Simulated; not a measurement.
# Charge state +1 of N_i (6-fold void) in GaN (P6_3mc), part 2 of 2

One charge state (+1) of a self-interstitial in GaN (P6_3mc), run in a cell of 72 host atoms with 1 N put in.

Plane-wave PAW DFT, r2SCAN and PBEsol; relaxation and single points of a defect supercell at fixed charge in a uniform background.

So far. Step 2 (Geometry, r2SCAN): Among the atoms that came to bonding distance: N68–N73 1.26 Å (from 1.87).

## 3. Levels and charges at this geometry

Level of this step: plane-wave PAW DFT, r2SCAN; single point of a charged defect supercell on the structure relaxed with r2SCAN; PAW set soft_1.

Defect states can disperse in a cell of this size, so the energy is taken again at a 2×2×2 shifted mesh, on the relaxed structure. This run also reports how far each state near the gap is spread.

The sampling is now a 2×2×2 shifted mesh.

Input file qp1.point/input.yaml:

```yaml
crystal:
  checkpoint: "../qp1.relax.run"
  host: checkpoint
total_charge: 1
basis:
  ecutwfc: 500
  xc_grid: 2
hamiltonian:
  xc: r2scan
  pseudopotentials: { kind: paw, paw: { folder: soft_1 } }
kpoints:
  mp_grid: { grid: [2, 2, 2], shift: [0.5, 0.5, 0.5] }
scf:
  occupations: { method: fermi_dirac, width: 0.01 }
  max_iter: 60
output:
  forces: true
  eigenvalues: true
  charged_corrections:
    epsilon: [5.83, 5.83, 6.02]
    static_epsilon: [10.1, 10.1, 11.19]
    defect_position: [0.72109, 0.775513, 0.34375]
  eigenstates: { localisation: true }
  populations: true
  band_densities: [{ bands: [v1, v1] }, { bands: [c1, c1] }]
  write_density: true
  write_potential: true
  volumetric_format: npy
checkpoint:
  read: "../qp1.relax.run"
  write: "../qp1.point.run"
  compress: false
  write_wavefunctions: false
  write_every: 100000
```

On the command line:

```bash
dft run input.yaml --threads 6 --pin off --max-ram 37683MiB --backend cuda --events-out ev --progress --plain --runs-dir out
```

Numbers of over 12 decimals in the logs are rounded to 6 here.

The program printed:

```text
[...]
crystal.checkpoint: the structure is that of <dir>, a `relax` run, at its step 20: its result, under r2scan at a charge of 1 e; 73 atoms read, 0 with a starting moment; crystal.structure_sha256 for this input is
[...]
GPU FFT provider: cuFFT
GPU libraries: cuBLAS 13.8.2, cuFFT 12.4.0, cuSOLVER 12.3.4
Crystal: 73 atoms, lattice volume = 818.845 Å³
Basis set: ecut = 500 eV, 20899 PW (Γ), exchange–correlation on 144×144×160 points (8 copies of the dense FFT grid, shifted against one another)
Bands: 399, of which v1, the nominal top of the filled ones, is band 326 counted from 1 (325 counted from 0)
Symmetry: 1 space group operations
[...]
k-points: 4 of 8 (time reversal used)
[...]
GPU buffer pool allocated for 414720 grid points (all kernels)
[...]
SCF iter   9: F=-150740.519274 eV  HF=-150740.519274 eV  |F-HF|=1.75e-10  |Δ(HF+E_count)|=   8.47e-9  Δρ=1.23e-6  dr2=8.87e-9  dr2_τ=7.06e-10  ethr=1.53e-11  ⟨swp⟩=10.5  Hψ=11218  notcnv=0
SCF 1 converged in 9 iterations: F = -150740.519274 eV  dr2 = 8.87e-9
[...]
SCF converged after 9 iterations
Free energy (F): -150740.519274 eV
[...]
Internal energy: -150740.518071 eV  (E = F + TS)
E sigma→0 (E₀):  -150740.518673 eV
Entropy (-TS):   -0.001203 eV (-0.016 meV/atom)
Fermi energy:    10.489714 eV
[...]
--- Forces (eV/Å), atoms counted from 1 ---
  atom   1  Ga    -0.05155285     0.03888532    -0.01656267
  atom   2  Ga     0.01572560     0.00439425    -0.00851738
  [... 32 atoms left out ...]
  atom  35  N      0.02011273    -0.00377669     0.00249571
  atom  36  N     -0.02432348     0.08868272     0.03398829
  [... 4 atoms left out ...]
  atom  41  Ga    -0.05675042    -0.11926370    -0.02817712
  [... 1 atom left out ...]
  atom  43  N      0.02790432     0.02464436     0.01708610
  [... 7 atoms left out ...]
  atom  51  N     -0.00415765    -0.02389789    -0.00988327
  [... 13 atoms left out ...]
  atom  65  Ga     0.06108619    -0.01409000    -0.01703498
  atom  66  Ga    -0.01556488     0.00230368     0.02635239
  atom  67  N     -0.00317172    -0.00765922    -0.01340577
  atom  68  N      0.05711860    -0.16309490     0.21174078
  [... 4 atoms left out ...]
  atom  73  N     -0.01541926     0.19292753    -0.18066428
  max |Σ_I F_I| component: 1.67e-3 eV/Å
[...]
F Makov-Payne    = n/a  (the rows are of the electrons' constant alone; dft place-levels tells what screens the charge)
[...]
--- Band table (eV) ---
[...]
[... further k-points left out ...]
--- Löwdin populations: 73 sites ---
  site symbol       q [e]
     0     Ga     12.1303
     1     Ga     12.1399
  [... 32 atoms left out ...]
    34      N      5.8109
    35      N      5.7931
  [... 4 atoms left out ...]
    40     Ga     12.1344
  [... 1 atom left out ...]
    42      N      5.8235
  [... 7 atoms left out ...]
    50      N      5.8071
  [... 13 atoms left out ...]
    64     Ga     12.1294
    65     Ga     12.1328
    66      N      5.7952
    67      N      5.2803
  [... 4 atoms left out ...]
    72      N      5.2584
  spilling = 0.001781 (of n_electrons = 652.000000)
--- Band densities, each state counted as filled ---
  window                                       electrons  max residual (eV)  cut levels
  bands: [v1, v1]                               2.000000             3.1e-9           0
  bands: [c1, c1]                               2.000000             1.1e-4           0
```

Wall time 11 s (1 × NVIDIA H100 80GB HBM3 with 6 threads of AMD EPYC 7R13 (Zen 3), shared host); peak memory 2.3 GiB.

The column dr2 measures how far the density is from self-consistency, as an energy; F and HF (Harris–Foulkes) agree once it is small.

Under r2SCAN at a 2×2×2 shifted mesh the largest force component on this structure is 0.21 eV/Å, so it isn't at rest in these settings.

States next to the filling edge at the first k-point, on the run's own zero (eigenstates.tsv). The participation number counts the atoms that a state is spread over, of 73; bands count from 0.

```csv
spin,band,energy (eV),occupation,participation,largest share on,share
both,320,8.918,2.00,41.1,N48,0.05
both,321,8.968,2.00,43.9,N64,0.05
both,322,8.997,2.00,40.5,N23,0.04
both,323,9.205,2.00,44.6,N15,0.04
both,324,9.248,2.00,43.3,N16,0.04
both,325,10.439,1.99,4.6,N68,0.34
both,326,10.799,0.00,4.3,N73,0.33
both,327,13.421,0.00,68.2,N12,0.02
both,328,14.145,0.00,51.8,Ga41,0.05
both,329,14.197,0.00,58.2,Ga65,0.04
both,330,14.362,0.00,60.4,Ga49,0.04
```

Under r2SCAN at the first k-point of a 2×2×2 shifted mesh, the highest filled state is spread over 5 of 73 atoms, and the lowest empty one, 0.36 eV above it, is spread over 4 of 73 atoms.

Löwdin populations of the atoms near the centre, and their excess over far atoms of the same element, which can also hold differences between inequivalent host sites (the log counts sites from 0):

```csv
atom,distance from the centre (Å),electrons,excess
N73,1.30,5.258,-0.555
Ga66,1.85,12.133,-0.003
N67,1.89,5.795,-0.018
Ga41,1.94,12.134,-0.002
Ga65,2.01,12.129,-0.007
N43,2.02,5.823,0.010
N68,2.44,5.280,-0.533
N36,2.90,5.793,-0.020
```

Smooth density of the highest filled band in the ac plane at fractional y = 0.776, through the centre, with atoms of Ga and N within 0.45 Å of it.

Ten steps, logarithmic in the rise over the least value, from '0' (0.00 Å⁻³) to '9' (0.52 Å⁻³), each cell a mean:
```
000000000000000000000024410
000000000000000000000023320
000000000000000000000000221
000000000000000000000000111
000000000000000000000000000
000000000000000000000000000
000000000000000000000000000
000000000000000000000000000
000000000000000000000000000
000000000000000000000000000
000000000000122100000000000
000000000001234200000000000
000000000001245431000001100
000000000000014652000000100
000000000000013430000000000
000000000000001112221000000
000000000000013234541121100
000000000000023245655653320
000000000000002234489864210
000000000000001110389753200
000000000000000000245431000
000000000000000000011100000
000000000000000000000000000
000000000000000000000002210
```
Columns run along a (9.5 Å), rows up along c (10.4 Å). Atoms in or near the plane, at fractional coordinates: Ga at (0.22, 0.25), N at (0.22, 0.44), Ga at (0.22, 0.75), N at (0.22, 0.94), Ga at (0.53, 0.27), N at (0.54, 0.45), Ga at (0.55, 0.75), N at (0.56, 0.94), Ga at (0.89, 0.26), N at (0.89, 0.44), Ga at (0.89, 0.75), N at (0.89, 0.93), N at (0.75, 0.22).

Smooth density of the lowest empty band in the ac plane at fractional y = 0.776, through the centre, with atoms of Ga and N within 0.45 Å of it.

Ten steps, logarithmic in the rise over the least value, from '0' (0.00 Å⁻³) to '9' (0.48 Å⁻³), each cell a mean:
```
000000000000001441000000000
000000000000012221000000000
000000000000012100000000000
000000000000011000000000000
000000000000000000000000000
000000000000000000000000000
000000000000000000000000000
000000000000000000000000000
000000000000000000000000000
000000000000000000000000000
100000000000000000000001121
100000000000000000000001332
100000000000000000000022542
000000000000000000000147620
000000000000000000000035530
000000000000000000023211110
000000000000022111035542110
000000000000013235546653220
000000000000001257996332210
000000000000001246997300100
000000000000000124564200000
000000000000000001111000000
000000000000000000000000000
000000000000001210000000000
```
Columns run along a (9.5 Å), rows up along c (10.4 Å). Atoms in or near the plane, at fractional coordinates: Ga at (0.22, 0.25), N at (0.22, 0.44), Ga at (0.22, 0.75), N at (0.22, 0.94), Ga at (0.53, 0.27), N at (0.54, 0.45), Ga at (0.55, 0.75), N at (0.56, 0.94), Ga at (0.89, 0.26), N at (0.89, 0.44), Ga at (0.89, 0.75), N at (0.89, 0.93), N at (0.75, 0.22).

Electrostatic potential energy in the ac plane at fractional y = 0.776, through the centre, with atoms of Ga and N within 0.45 Å of it. With pseudopotentials it is smooth inside the atoms' cores, unlike the true potential.

Values in eV, 13 rows by 16 columns, each cell a mean:
```
  7   7   1 -30 -17   9   6   8 -22 -28   5   6   7  -9 -29  -5
 13  12   9  -7   2  12  13  12  -2  -6  10  11  11   3 -11   6
 11  11   5  25  13   8  12   6  17  18   5  12   9   8  21   6
  9  10   6  31  17   7  11   5  27  28   4  11   7  16  35  10
 12  12  10   6   8  12  12  11   6   6  11  12  12   7   5   8
  8   8  12  13  12   9   7  11  13  13  11   7   9  12  13  12
  4   4   4 -13  -2   6   3   6 -18 -13   7   1   5  -2 -15   4
 11  11   2 -26 -10  11  11   8 -17 -12  10  10  11  -8 -25   0
 10  12   7   6   5  10  11   5  14   7   9  12  12   6   6   5
  5   9   8  40  24   5   9   7  38  22   2 -12  -2   6  39  20
  9  10   6  12   6   9  11   8   6   5   7  -9   2   6   7   5
 12  12  12  12  12  12  11  12  13  13  13  12  12  13  12  12
  4   4  10   7  10   7   3   8   9   9  12   8   9  12   9  10
```
Columns run along a (9.5 Å; values clipped at the 3rd and 97th percentile), rows up along c (10.4 Å). Atoms in or near the plane, at fractional coordinates: Ga at (0.22, 0.25), N at (0.22, 0.44), Ga at (0.22, 0.75), N at (0.22, 0.94), Ga at (0.53, 0.27), N at (0.54, 0.45), Ga at (0.55, 0.75), N at (0.56, 0.94), Ga at (0.89, 0.26), N at (0.89, 0.44), Ga at (0.89, 0.75), N at (0.89, 0.93), N at (0.75, 0.22).

## 4. Single point, PBEsol

PBEsol on the same structure is run to see how far the result rests on the functional, though not on the errors that semilocal functionals share. This run also reports how far each state near the gap is spread.

Input file qp1.pbesol/input.yaml:

```yaml
crystal:
  checkpoint: "../qp1.relax.run"
  host: checkpoint
total_charge: 1
basis:
  ecutwfc: 420
  xc_grid: 2
hamiltonian:
  xc: pbesol
  pseudopotentials: { kind: paw, paw: { folder: soft_1 }, xc_functional: pbe }
kpoints:
  mp_grid: { grid: [2, 2, 2], shift: [0.5, 0.5, 0.5] }
scf:
  occupations: { method: fermi_dirac, width: 0.01 }
  max_iter: 60
output:
  forces: true
  eigenvalues: true
  charged_corrections:
    epsilon: [5.83, 5.83, 6.02]
    static_epsilon: [10.1, 10.1, 11.19]
    defect_position: [0.72109, 0.775513, 0.34375]
  eigenstates: { localisation: true }
  populations: true
checkpoint:
  write: "../qp1.pbesol.run"
  compress: false
  write_wavefunctions: false
  write_every: 100000
```

The program printed:

```text
[...]
GPU FFT provider: cuFFT
GPU libraries: cuBLAS 13.8.2, cuFFT 12.4.0, cuSOLVER 12.3.4
Crystal: 73 atoms, lattice volume = 818.845 Å³
Basis set: ecut = 420 eV, 15995 PW (Γ), exchange–correlation on 128×128×144 points (8 copies of the dense FFT grid, shifted against one another)
Bands: 399, of which v1, the nominal top of the filled ones, is band 326 counted from 1 (325 counted from 0)
Symmetry: 1 space group operations
[...]
k-points: 4 of 8 (time reversal used)
[...]
GPU buffer pool allocated for 294912 grid points (all kernels)
GPU transforms: local potential and band sums: pruned to the plane-wave sphere, on 64×64×72
[...]
SCF iter   1: F=—  HF=-148832.878374 eV  |F-HF|=—  |Δ(HF+E_count)|=         —  Δρ=1.13e-1  dr2=1.02e2  ethr=3.10e-3  ⟨swp⟩=5.5  Hψ=5171  notcnv=0  defer=26
[...]
[... 7 atoms left out ...]
  atom  51  N     -0.02498774    -0.02002079     0.00391593
  [... 13 atoms left out ...]
  atom  65  Ga     0.09173048     0.13976638     0.22521590
  atom  66  Ga     0.06512060     0.00149503    -0.01090810
  atom  67  N      0.07754924    -0.04681493     0.10763569
  atom  68  N     -0.04153218    -0.01446352     0.00481907
  [... 4 atoms left out ...]
  atom  73  N     -0.07002808     0.01212745    -0.02968563
  max |Σ_I F_I| component: 8.98e-5 eV/Å
[...]
--- Band table (eV) ---
[...]
[... further k-points left out ...]
--- Löwdin populations: 73 sites ---
  site symbol       q [e]
     0     Ga     12.2075
     1     Ga     12.2168
  [... 32 atoms left out ...]
    34      N      5.7367
    35      N      5.7202
  [... 4 atoms left out ...]
    40     Ga     12.2112
  [... 1 atom left out ...]
    42      N      5.7460
  [... 7 atoms left out ...]
    50      N      5.7332
  [... 13 atoms left out ...]
    64     Ga     12.2053
    65     Ga     12.2120
    66      N      5.7248
    67      N      5.2434
  [... 4 atoms left out ...]
    72      N      5.2290
  spilling = 0.001587 (of n_electrons = 652.000000)
[key lines of the parts left out:]
SCF converged after 15 iterations
Free energy (F): -148807.169407 eV
Fermi energy:    10.526413 eV
```

It took 7.8 s on 1 × NVIDIA H100 80GB HBM3 with 6 threads; peak memory 2 GiB.

Under PBEsol at a 2×2×2 shifted mesh the largest force component on this structure is 0.33 eV/Å, so it isn't at rest in these settings.

## 5. Summary of results

```
charge                                                                 : +1
total moment                                                           : none, the run has no spin polarisation
energy over the lowest state of this charge, uncorrected               : 0.82 eV
energy gained in the first finished relaxation of this state as set up : 6.10 eV, from the start as set up
largest displacement from the places given at the start (r2SCAN)       : 1.30 Å
neighbours of N73 (r2SCAN)                                             : N 1.26, Ga 1.92, Ga 1.93, Ga 2.64, Ga 2.71, N 2.79, N 2.79 Å
correction by place-levels, image charge and alignment (r2SCAN)        : 0.31 eV
highest filled state at the first k-point (r2SCAN, 2×2×2 shifted mesh) : spread over 5 of 73 atoms
lowest empty state at the first k-point (r2SCAN, 2×2×2 shifted mesh)   : 0.36 eV above it, spread over 4 of 73 atoms
states at the filling edge (PBEsol, 2×2×2 shifted mesh)                : filled in part
```

**Reading.** At charge +1 the cell relaxes by 6.10 eV from its start (a figure that depends in part on that start) in its first finished relaxation; after the last one (r2SCAN) atoms stand up to 1.30 Å from the places given at the start; at the first k-point (r2SCAN, 2×2×2 shifted mesh) the highest filled state is spread over 5 of 73 atoms and the lowest empty one lies 0.36 eV above it. place-levels (r2SCAN) holds charge +1 at 2 μB (lowest) and 0 μB (0.81 eV over the lowest), and puts (+1/0) at 1.50 eV above the valence top, with a gap of 2.35 eV. Another run of this charge, with another spin or start, lies 0.82 eV lower under r2SCAN at a 2×2×2 shifted mesh, so this is not the ground state. The energy fell by 6.100 eV from the randomly displaced start; against the sites as typed, N73 ends farthest off, by 1.30 Å, once the mean shift is taken out. N73 ends 1.30 Å from where it was put, so the defect's name tells the start alone. Under r2SCAN at a 2×2×2 shifted mesh the largest force component on this structure is 0.21 eV/Å, so it isn't at rest in these settings. Under PBEsol at a 2×2×2 shifted mesh, some levels at the filling edge are filled in part, under a smearing of 0.01 eV. Limits (r2SCAN results): r2SCAN makes the gap too small and tends to spread out bound carriers; force components of up to 0.21 eV/Å remain in a run at the final settings.

[Logs are printed without paths, hosts, clocks, repeated set-up lines and the standing remarks that a program may print on its own settings, such as how far it seeks lower states.]

[Hosts, paths, dates, database ids (printed as entryN), source tags and the programs' standing remarks are cut or masked in the printed files.]

[A defect's name tells the site on which it was built; relaxed atoms can leave that site.]

[For some hosts the program warned that the k-mesh of the response run may be too coarse for force constants and the static dielectric constant; such warnings are not shown here.]
